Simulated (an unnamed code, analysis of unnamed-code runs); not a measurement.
# Li_i (6-fold void) (0) in a 56-atom cell of Li2ZnCl4 (Fd-3m)

One charge state (0) of a self-interstitial in Li2ZnCl4 (Fd-3m), run in a cell of 56 host atoms with 1 Li put in.

Calculated with the unnamed code; plane-wave PAW DFT, PBEsol; relaxation and single points of a defect supercell.

## 1. Starting point

The cell holds 57 atoms: 17 Li, 8 Zn and 32 Cl. Cell: a = 10.232 Å, b = 10.232 Å, c = 10.232 Å, α = 90.0°, β = 90.0°, γ = 90.0°. It derives from Li2ZnCl4 (space group Fd-3m). Nearest the centre at fractional (0.500, 0.500, 0.753): Li57 at 0.00 Å, Cl26 at 2.22 Å, Cl51 at 2.22 Å, Cl29 at 2.22 Å, Cl48 at 2.22 Å, Li12 at 2.23 Å, Li1 at 2.23 Å, Zn20 at 2.52 Å.

Screening for the image-charge correction: ε∞ = 3.24, ε0 = 8.04, from a response run on this crystal (DFPT, PBEsol) at that run's own cell.

The cell's shortest repeat is 10.2 Å.

The total moment is held at 1 μB.

## 2. Geometry, PBEsol

Each atom starts 0.05 Å or so off its site in a random direction: a symmetric start keeps its symmetry, and would miss off-centre moves and Jahn–Teller distortions. Forces are taken at the zone centre alone. The electron count is odd, so at least one spin is unpaired; this run locks the moment at 1 μB.

File q0_M1.relax_smeared/input.yaml:

```yaml
crystal:
  lattice:
    - [10.23227833, 0.0, 0.0]
    - [0.0, 10.23227833, 0.0]
    - [0.0, 0.0, 10.23227833]
  atoms:
    - { symbol: Li, position: [0.375, 0.375, 0.625] }
    - { symbol: Li, position: [0.375, 0.875, 0.125] }
    - { symbol: Li, position: [0.875, 0.375, 0.125] }
    - { symbol: Li, position: [0.875, 0.875, 0.625] }
    - { symbol: Li, position: [0.375, 0.125, 0.875] }
    - { symbol: Li, position: [0.375, 0.625, 0.375] }
    - { symbol: Li, position: [0.875, 0.125, 0.375] }
    - { symbol: Li, position: [0.875, 0.625, 0.875] }
    - { symbol: Li, position: [0.125, 0.125, 0.625] }
    - { symbol: Li, position: [0.125, 0.625, 0.125] }
    - { symbol: Li, position: [0.625, 0.125, 0.125] }
    - { symbol: Li, position: [0.625, 0.625, 0.625] }
    - { symbol: Li, position: [0.125, 0.375, 0.875] }
    - { symbol: Li, position: [0.125, 0.875, 0.375] }
    - { symbol: Li, position: [0.625, 0.375, 0.375] }
    - { symbol: Li, position: [0.625, 0.875, 0.875] }
    - { symbol: Zn, position: [0.0, 0.0, 0.0] }
    - { symbol: Zn, position: [0.0, 0.5, 0.5] }
    - { symbol: Zn, position: [0.5, 0.0, 0.5] }
    - { symbol: Zn, position: [0.5, 0.5, 0.0] }
    - { symbol: Zn, position: [0.25, 0.25, 0.25] }
    - { symbol: Zn, position: [0.25, 0.75, 0.75] }
    - { symbol: Zn, position: [0.75, 0.25, 0.75] }
    - { symbol: Zn, position: [0.75, 0.75, 0.25] }
    - { symbol: Cl, position: [0.37837204, 0.12162796, 0.12162796] }
    - { symbol: Cl, position: [0.37837204, 0.62162796, 0.62162796] }
    - { symbol: Cl, position: [0.87837204, 0.12162796, 0.62162796] }
    - { symbol: Cl, position: [0.87837204, 0.62162796, 0.12162796] }
    - { symbol: Cl, position: [0.37162796, 0.37162796, 0.87162796] }
    - { symbol: Cl, position: [0.37162796, 0.87162796, 0.37162796] }
    - { symbol: Cl, position: [0.87162796, 0.37162796, 0.37162796] }
    - { symbol: Cl, position: [0.87162796, 0.87162796, 0.87162796] }
    - { symbol: Cl, position: [0.37837204, 0.37837204, 0.37837204] }
    - { symbol: Cl, position: [0.37837204, 0.87837204, 0.87837204] }
    - { symbol: Cl, position: [0.87837204, 0.37837204, 0.87837204] }
    - { symbol: Cl, position: [0.87837204, 0.87837204, 0.37837204] }
    - { symbol: Cl, position: [0.37162796, 0.12837204, 0.62837204] }
    - { symbol: Cl, position: [0.37162796, 0.62837204, 0.12837204] }
    - { symbol: Cl, position: [0.87162796, 0.12837204, 0.12837204] }
    - { symbol: Cl, position: [0.87162796, 0.62837204, 0.62837204] }
    - { symbol: Cl, position: [0.12837204, 0.37162796, 0.62837204] }
    - { symbol: Cl, position: [0.12837204, 0.87162796, 0.12837204] }
    - { symbol: Cl, position: [0.62837204, 0.37162796, 0.12837204] }
    - { symbol: Cl, position: [0.62837204, 0.87162796, 0.62837204] }
    - { symbol: Cl, position: [0.12837204, 0.12837204, 0.87162796] }
    - { symbol: Cl, position: [0.12837204, 0.62837204, 0.37162796] }
    - { symbol: Cl, position: [0.62837204, 0.12837204, 0.37162796] }
    - { symbol: Cl, position: [0.62837204, 0.62837204, 0.87162796] }
    - { symbol: Cl, position: [0.12162796, 0.37837204, 0.12162796] }
    - { symbol: Cl, position: [0.12162796, 0.87837204, 0.62162796] }
    - { symbol: Cl, position: [0.62162796, 0.37837204, 0.62162796] }
    - { symbol: Cl, position: [0.62162796, 0.87837204, 0.12162796] }
    - { symbol: Cl, position: [0.12162796, 0.12162796, 0.37837204] }
    - { symbol: Cl, position: [0.12162796, 0.62162796, 0.87837204] }
    - { symbol: Cl, position: [0.62162796, 0.12162796, 0.87837204] }
    - { symbol: Cl, position: [0.62162796, 0.62162796, 0.37837204] }
    - { symbol: Li, position: [0.5, 0.5, 0.753276] }
  host:
    repeats: [1, 1, 1]
    atoms:
      - { symbol: Li, position: [0.375, 0.375, 0.625] }
      - { symbol: Li, position: [0.375, 0.875, 0.125] }
      # ... 54 more atoms of the perfect host
basis:
  ecutwfc: 420
  xc_grid: 2
hamiltonian:
  xc: pbesol
  pseudopotentials: { kind: paw, paw: { folder: soft_1 }, xc_functional: pbe }
kpoints:
  mp_grid: { grid: [1, 1, 1] }
magnetization:
  spin_polarized: true
  initial_magnetization: 1
  spin_locking: { lock_magnetization: hard }
scf:
  occupations: { method: fermi_dirac, width: 0.01 }
  max_iter: 80
output:
  forces: true
  charged_corrections:
    epsilon: 3.24
    static_epsilon: 8.04
    defect_position: [0.5, 0.5, 0.753276]
relax:
  f_tol: 0.01
  max_steps: 80
  random_displacement: { amplitude: 0.05, seed: 5930 }
checkpoint:
  write: "../q0_M1.relax_smeared.run"
  compress: false
  write_wavefunctions: true
  write_every: 100000
```

Run with:

```bash
$ dft run input.yaml --threads 4 --pin off --max-ram 7536MiB --backend cpu --events-out ev --progress --plain --runs-dir out
```

Numbers of over 12 decimals in the logs are rounded to 6 here.

The log of the run:

```text
[... repeated set-up lines and file paths are left out, and long positions are rounded to six places ...]
Engine: dft, aarch64-unknown-linux-gnu
Pseudopotentials: kind: paw
Pseudopotential: Li, paw, valence charge 3, recommended cutoff 420 eV (normal), soft_1/Li.paw
Pseudopotential: Zn, paw, valence charge 12, recommended cutoff 420 eV (normal), soft_1/Zn.paw
Pseudopotential: Cl, paw, valence charge 7, recommended cutoff 420 eV (normal), soft_1/Cl.paw
Functional definition: PBEsol
  exchange = pbesol_x
  correlation = pbesol_c
Crystal: 57 atoms, lattice volume = 1071.315 Å³
Basis set: ecut = 420 eV, 20863 PW (Γ), exchange–correlation on 144×144×144 points (8 copies of the dense FFT grid, shifted against one another)
Bands: 243, of which v1, the nominal top of the filled ones, is band 186 counted from 1 (185 counted from 0)
Symmetry: 1 space group operations
k-points: 1
Non-local potential: Li, projectors of the file, l = 0: 3, l = 1: 2, l = 2: 1
Non-local potential: Zn, projectors of the file, l = 0: 2, l = 1: 2, l = 2: 3, l = 3: 1
Non-local potential: Cl, projectors of the file, l = 0: 2, l = 1: 2, l = 2: 1
PAW form: soft (Blöchl's): semilocal exchange-correlation on the pseudo side does not see the compensation charge
PAW frozen core: Zn, regenerated for the run's functional, and the local potential with it (the file was generated under x = pbe(κ = 0.804, μ = 0.219515), c = pbe(β = 0.066725))
PAW frozen core: Cl, regenerated for the run's functional, and the local potential with it (the file was generated under x = pbe(κ = 0.804, μ = 0.219515), c = pbe(β = 0.066725))
PAW one-centre angular grid: Li, 110 points (default); XC on 64 Gauss nodes
PAW one-centre angular grid: Zn, 590 points (default); XC on 64 Gauss nodes
PAW one-centre angular grid: Cl, 110 points (default); XC on 64 Gauss nodes
Initial density: superposition of atomic densities (chi_scale 0.1, normalization cell, long waves kept (reshape's long-wave potential 0.22 eV rms))
Starting moments: Σ|m| = 1 μB on 57 of 57 sites
Initial wavefunctions: pseudopotential atomic-orbital guess
Functional: x = pbesol(κ = 0.804, μ = 0.123457), c = pbesol(β = 0.046)
SCF iter   1: F=—  HF=-63746.331202 eV  |F-HF|=—  |Δ(HF+E_count)|=         —  Δρ=4.32e-2 (↑4.19e-2 ↓4.32e-2)  dr2=5.20e1  dr2_m=3.03e-2  M=1.000 μB ∫|m|=1.007 μB  β_m=0.30  ethr=3.10e-3  ⟨swp⟩=7.0  Hψ=2432  notcnv=0  defer=92
preconditioner: auto → Resta (q_TF=auto, 2.286 Å⁻¹)  ε∞=3.3  [insulator: Δε(μ)=0.085 eV  Ē_g=13.639 eV  σ=0.010 eV  W_gap=0.97  n_scr=202 (ndim 8)  ℏωp=20.8 eV  f_vac=0.000  D(μ)=2.74/eV (n_scr^D=6)  ε∞_Penn≈3.3]
spin=Collinear: Resta preconditioning applied to the charge; magnetization (m = ρ↑ − ρ↓) channel mixes plain (no charge-response kernel on spin).
SCF iter   2: F=—  HF=-63732.004472 eV  |F-HF|=—  |Δ(HF+E_count)|=    1.43e1  Δρ=1.99e-2 (↑1.87e-2 ↓1.99e-2)  dr2=1.28e1  dr2_m=1.03e-2  M=1.000 μB ∫|m|=1.012 μB  β_m=0.41  ethr=3.10e-3  ⟨swp⟩=3.0  Hψ=862  notcnv=0  defer=100
SCF iter   3: F=—  HF=-63727.824483 eV  |F-HF|=—  |Δ(HF+E_count)|=    4.18e0  Δρ=5.06e-3 (↑4.58e-3 ↓5.06e-3)  dr2=1.26e0  dr2_m=3.46e-3  M=1.000 μB ∫|m|=1.046 μB  β_m=0.53  ethr=3.10e-3  ⟨swp⟩=3.5  Hψ=687  notcnv=0  defer=100
SCF iter   4: F=—  HF=-63727.713357 eV  |F-HF|=—  |Δ(HF+E_count)|=   1.11e-1  Δρ=2.51e-3 (↑2.51e-3 ↓2.05e-3)  dr2=2.65e-1  dr2_m=3.98e-3  M=1.000 μB ∫|m|=1.069 μB  β_m=0.68  ethr=3.40e-4  ⟨swp⟩=3.0  Hψ=862  notcnv=0  defer=100
SCF iter   5: F=—  HF=-63727.831215 eV  |F-HF|=—  |Δ(HF+E_count)|=   1.18e-1  Δρ=2.31e-3 (↑2.31e-3 ↓1.90e-3)  dr2=1.52e-1  dr2_m=2.36e-3  M=1.000 μB ∫|m|=1.079 μB  β_m=0.72  ethr=7.13e-5  ⟨swp⟩=5.0  Hψ=696  notcnv=0  defer=100
SCF iter   6: F=—  HF=-63727.831656 eV  |F-HF|=—  |Δ(HF+E_count)|=   4.41e-4  Δρ=5.45e-4 (↑5.45e-4 ↓5.33e-4)  dr2=7.82e-3  dr2_m=1.55e-4  M=1.000 μB ∫|m|=1.077 μB  β_m=0.64  ethr=4.09e-5  ⟨swp⟩=3.0  Hψ=777  notcnv=0  defer=100
SCF iter   7: F=—  HF=-63727.829902 eV  |F-HF|=—  |Δ(HF+E_count)|=   1.75e-3  Δρ=2.33e-4 (↑2.33e-4 ↓1.88e-4)  dr2=2.01e-3  dr2_m=3.31e-5  M=1.000 μB ∫|m|=1.078 μB  β_m=0.70  ethr=2.11e-6  ⟨swp⟩=2.0  Hψ=674  notcnv=0  defer=100
SCF iter   8: F=—  HF=-63727.831654 eV  |F-HF|=—  |Δ(HF+E_count)|=   1.75e-3  Δρ=6.39e-5 (↑6.39e-5 ↓5.25e-5)  dr2=1.65e-4  dr2_m=3.18e-6  M=1.000 μB ∫|m|=1.078 μB  β_m=0.85  ethr=5.43e-7  ⟨swp⟩=2.5  Hψ=722  notcnv=0  defer=100
SCF iter   9: F=—  HF=-63727.831892 eV  |F-HF|=—  |Δ(HF+E_count)|=   2.38e-4  Δρ=4.12e-5 (↑4.12e-5 ↓4.05e-5)  dr2=4.60e-5  dr2_m=1.42e-7  M=1.000 μB ∫|m|=1.078 μB  β_m=0.70  ethr=4.45e-8  ⟨swp⟩=2.0  Hψ=694  notcnv=0  defer=100
SCF iter  10: F=—  HF=-63727.831891 eV  |F-HF|=—  |Δ(HF+E_count)|=   1.23e-6  Δρ=2.51e-5 (↑2.51e-5 ↓2.32e-5)  dr2=1.75e-5  dr2_m=3.46e-7  M=1.000 μB ∫|m|=1.078 μB  β_m=0.58  ethr=1.24e-8  ⟨swp⟩=2.0  Hψ=659  notcnv=0  defer=100
SCF iter  11: F=—  HF=-63727.831887 eV  |F-HF|=—  |Δ(HF+E_count)|=   3.42e-6  Δρ=5.11e-6 (↑5.11e-6 ↓3.85e-6)  dr2=7.66e-7  dr2_m=3.70e-8  M=1.000 μB ∫|m|=1.078 μB  β_m=0.78  ethr=6.74e-10  ⟨swp⟩=3.0  Hψ=1614  notcnv=0
SCF iter  12: F=-63727.831888 eV  HF=-63727.831888 eV  |F-HF|=6.73e-8  |Δ(HF+E_count)|=   7.53e-7  Δρ=1.19e-6 (↑1.19e-6 ↓1.08e-6)  dr2=6.66e-8  dr2_m=3.53e-10  M=1.000 μB ∫|m|=1.078 μB  ethr=2.06e-10  ⟨swp⟩=3.0  Hψ=1138  notcnv=0
SCF 1 converged in 12 iterations: F = -63727.831888 eV  dr2 = 6.66e-8
  greatest PAW one-centre occupation: 1.000 electrons in one spin orbital (limit 2), on the Li atom at site 56 (counted from 0), in its partial waves of l = 0
relax step   1: F+E_penalty+E_count = -63727.83188826 eV  Δ(F+E_penalty+E_count) = +0.000e0 eV  max|allowed force component| = 1.003e0 eV/Å  Δτ_max = 0.0000 Å  (12 SCF iters, dr2 threshold 2.50e-6 eV, accepted)
[... the SCF cycles and remarks between the steps are left out from here to the last step ...]
relax step   2: F+E_penalty+E_count = -63728.61490094 eV  Δ(F+E_penalty+E_count) = -7.830e-1 eV  max|allowed force component| = 6.113e-1 eV/Å  Δτ_max = 0.1804 Å  (7 SCF iters, dr2 threshold 6.29e-5 eV, accepted)
relax step   3: F+E_penalty+E_count = -63728.94234998 eV  Δ(F+E_penalty+E_count) = -3.274e-1 eV  max|allowed force component| = 3.239e-1 eV/Å  Δτ_max = 0.2000 Å  (8 SCF iters, dr2 threshold 2.34e-5 eV, accepted)
relax step   4: F+E_penalty+E_count = -63729.04400226 eV  Δ(F+E_penalty+E_count) = -1.017e-1 eV  max|allowed force component| = 1.262e-1 eV/Å  Δτ_max = 0.1894 Å  (7 SCF iters, dr2 threshold 2.95e-5 eV, accepted)
relax step   5: F+E_penalty+E_count = -63729.05077861 eV  Δ(F+E_penalty+E_count) = -6.776e-3 eV  max|allowed force component| = 1.000e-1 eV/Å  Δτ_max = 0.0889 Å  (8 SCF iters, dr2 threshold 2.42e-6 eV, accepted)
relax step   6: F+E_penalty+E_count = -63729.05893030 eV  Δ(F+E_penalty+E_count) = -8.152e-3 eV  max|allowed force component| = 6.963e-3 eV/Å  Δτ_max = 0.0315 Å  (7 SCF iters, dr2 threshold 1.52e-6 eV, accepted)
iter 1 solved again at ethr=1.54e-10 eV; its pass at ethr=3.10e-3 eV (dr2=5.73e-7 eV) is discarded
SCF iter   1: F=—  HF=-63729.058931 eV  |F-HF|=—  |Δ(HF+E_count)|=         —  Δρ=4.82e-6 (↑4.82e-6 ↓4.42e-6)  dr2=5.75e-7  dr2_m=1.83e-9  M=1.000 μB ∫|m|=1.077 μB  β_m=0.30  ethr=1.54e-10  ⟨swp⟩=1.0  Hψ=1352  notcnv=0  defer=97
iter 2 did not close the SCF: its close was put off for a magnetic moment that had not settled (scf_convergence_deferred on its scf_iter line)
SCF iter   2: F=-63729.058931 eV  HF=-63729.058931 eV  |F-HF|=9.29e-9  |Δ(HF+E_count)|=   1.95e-7  Δρ=1.45e-6 (↑1.45e-6 ↓1.31e-6)  dr2=9.73e-8  dr2_m=6.51e-10  M=1.000 μB ∫|m|=1.077 μB  β_m=0.34  ethr=2.70e-11  ⟨swp⟩=3.0  Hψ=1623  notcnv=0
SCF iter   3: F=-63729.058931 eV  HF=-63729.058931 eV  |F-HF|=1.62e-8  |Δ(HF+E_count)|=   1.23e-8  Δρ=8.43e-7 (↑8.43e-7 ↓8.01e-7)  dr2=4.43e-8  dr2_m=2.85e-10  M=1.000 μB ∫|m|=1.077 μB  ethr=2.62e-11  ⟨swp⟩=2.0  Hψ=1150  notcnv=0
SCF 7 converged in 3 iterations: F = -63729.058931 eV  dr2 = 4.43e-8
relax step   7: F+E_penalty+E_count = -63729.05893084 eV  Δ(F+E_penalty+E_count) = -5.381e-7 eV  max|allowed force component| = 6.882e-3 eV/Å  Δτ_max = 0.0000 Å  (3 SCF iters, accepted)
NSCF: frozen V_eff on 1 k-points
the band table was solved once a step of the walk had ended and its energy, with any forces and stress, was formed, with the checks that follow a solve (2508 applications of the Hamiltonian). They found nothing against the state; [...]
SCF converged after 3 iterations
Magnetization: 1.0000 μB (186.0000 up, 185.0000 down)
Absolute magnetization: 1.0880 μB (∫|ρ↑−ρ↓|, with the PAW one-centre terms)
Spin contamination: 0.0004 ħ² per cell (⟨S²⟩ above its minimum at these occupations)
Per-site moments (μB) at R_I (Å): [(0.00288554, 0.950292), (0.00278434, 1.016557), (0.00279151, 1.016411), [... 54 left out ...]
Free energy (F): -63729.058931 eV
Harris-Foulkes:  -63729.058931 eV  (|F-HF|=1.62e-8)
Internal energy: -63729.058899 eV  (E = F + TS)
E sigma→0 (E₀):  -63729.058915 eV
Entropy (-TS):   -0.000032 eV (-0.001 meV/atom)
Fermi energy:    6.323911 (↑ 6.366212, ↓ 4.302991) eV
--- Per-component energies (eV) ---
  E_band       = -2156.181474
  E_kinetic    = 6353.876668
  E_local      = -28080.476331  (includes V_loc(G=0)·N_el)
  E_nonlocal   = 7274.218356
  E_hartree    = 10191.952718
  E_xc         = -4181.668237
  E_vxc        = -4326.304773  (∫ρ·V_xc dr)
  E_paw        = -35812.075684  (= ΣΔE_a)
  E_vpaw       = -3761.406947  (= ΣTr[D̂ρ^β])
  E_aug_tail   = 0.005864  (compensation charges beyond the density's cutoff)
  E_ewald      = -19483.780931
  E_core_change = 8.888677  (= ΣΔE_core)
  E_smearing   = -0.000032  (= −TS)
  E_closure    = -0.000000  (closes the sum)
  Σ components = -63729.058931   (vs F -63729.058931, Δ=0.00e0)
--- Forces (eV/Å), atoms counted from 1 ---
  atom   1  Li     0.00185216     0.00239085    -0.00590247
  atom   2  Li     0.00030509    -0.00037282    -0.00085594
  [... 9 atoms left out ...]
  atom  12  Li    -0.00312483    -0.00300400    -0.00582242
  [... 7 atoms left out ...]
  atom  20  Zn     0.00100920    -0.00010908     0.00319769
  [... 1 atom left out ...]
  atom  22  Zn    -0.00172212     0.00167317    -0.00219926
  atom  23  Zn     0.00188720    -0.00147173    -0.00447979
  [... 2 atoms left out ...]
  atom  26  Cl     0.00028753     0.00048555    -0.00019340
  [... 2 atoms left out ...]
  atom  29  Cl     0.00688211     0.00615629     0.00177439
  [... 18 atoms left out ...]
  atom  48  Cl    -0.00479039    -0.00600557     0.00078343
  [... 2 atoms left out ...]
  atom  51  Cl     0.00054142     0.00010256     0.00011004
  [... 5 atoms left out ...]
  atom  57  Li    -0.00046604    -0.00045917    -0.00425140
  max |Σ_I F_I| component: 3.02e-5 eV/Å
--- Band table (eV) ---
  k-point 0 ↑: bands = ["-40.7702", "-40.7698", "-40.5629", "-40.5621", [... 235 left out ...] "12.0100", "12.0106", "12.0486", "12.0714"]
  k-point 0 ↓: bands = ["-40.7654", "-40.7649", "-40.5597", "-40.5589", [... 235 left out ...] "12.0396", "12.0571", "12.0760", "12.0925"]
--- Relaxed structure (7 steps of the walk, 7 accepted, 0 SCFs on fresh bases) ---
  F+E_penalty+E_count = -63729.05893084 eV   max|allowed force component| = 6.882e-3 eV/Å
  atoms:
    - { symbol: Li, position: [0.351127, 0.350845, 0.587434] }
    - { symbol: Li, position: [0.371907, 0.878755, 0.127501] }
    [... 9 atoms left out ...]
    - { symbol: Li, position: [0.648452, 0.648155, 0.587299] }
    [... 7 atoms left out ...]
    - { symbol: Zn, position: [0.499457, 0.499503, 0.031848] }
    [... 1 atom left out ...]
    - { symbol: Zn, position: [0.246490, 0.752671, 0.752045] }
    - { symbol: Zn, position: [0.752867, 0.246289, 0.752104] }
    [... 2 atoms left out ...]
    - { symbol: Cl, position: [0.379328, 0.619806, 0.620574] }
    [... 2 atoms left out ...]
    - { symbol: Cl, position: [0.372117, 0.372021, 0.884523] }
    [... 18 atoms left out ...]
    - { symbol: Cl, position: [0.627091, 0.627007, 0.884749] }
    [... 2 atoms left out ...]
    - { symbol: Cl, position: [0.620052, 0.379140, 0.620532] }
    [... 5 atoms left out ...]
    - { symbol: Li, position: [0.499773, 0.499505, 0.762035] }
```

Elapsed: 88 s, on 4 threads of Arm Neoverse V1, shared host; peak memory 1.7 GiB.

Relaxation path:

| step | energy less that of the first step (eV) | largest force component (eV/Å) |
| --- | --- | --- |
| 1 | 0.0000 | 1.0033 |
| 2 | -0.7830 | 0.6113 |
| 3 | -1.1105 | 0.3239 |
| 4 | -1.2121 | 0.1262 |
| 5 | -1.2189 | 0.1000 |
| 6 | -1.2270 | 0.0070 |
| 7 | -1.2270 | 0.0069 |

The atoms that moved most (Å, from the sites as typed, ahead of the random displacement, the mean shift of all atoms taken out):

| atom | dx | dy | dz | length |
| --- | --- | --- | --- | --- |
| Li12 | 0.243 | 0.242 | -0.386 | 0.516 |
| Li1 | -0.241 | -0.242 | -0.385 | 0.514 |
| Zn20 | -0.002 | 0.000 | 0.326 | 0.326 |
| Cl38 | -0.089 | 0.089 | 0.078 | 0.148 |
| Cl43 | 0.088 | -0.089 | 0.075 | 0.146 |
| Cl48 | -0.010 | -0.009 | 0.134 | 0.135 |
| Cl29 | 0.008 | 0.009 | 0.132 | 0.132 |
| Cl56 | -0.020 | -0.019 | -0.127 | 0.130 |

The largest force component ends at 0.0069 eV/Å, within the tolerance of 0.01 eV/Å. The energy fell by 1.23 eV, counted from the randomly displaced start.

Neighbours of Li57 at the end:

| atom | distance (Å) |
| --- | --- |
| Cl48 | 2.231 |
| Cl29 | 2.231 |
| Cl51 | 2.264 |
| Cl26 | 2.265 |
| Zn20 | 2.761 |
| Li1 | 2.796 |
| Li12 | 2.797 |
| Zn23 | 3.665 |
| Zn22 | 3.666 |

(Part 1 of 2 ends here.)

[Logs are printed without paths, hosts, clocks, repeated set-up lines and the standing remarks that a program may print on its own settings, such as how far it seeks lower states.]

[Hosts, paths, dates, database ids (printed as entryN), source tags and the programs' standing remarks are cut or masked in the printed files.]

[A defect's name tells the site on which it was built; relaxed atoms can leave that site.]

[For some hosts the program warned that the k-mesh of the response run may be too coarse for force constants and the static dielectric constant; such warnings are not shown here.]
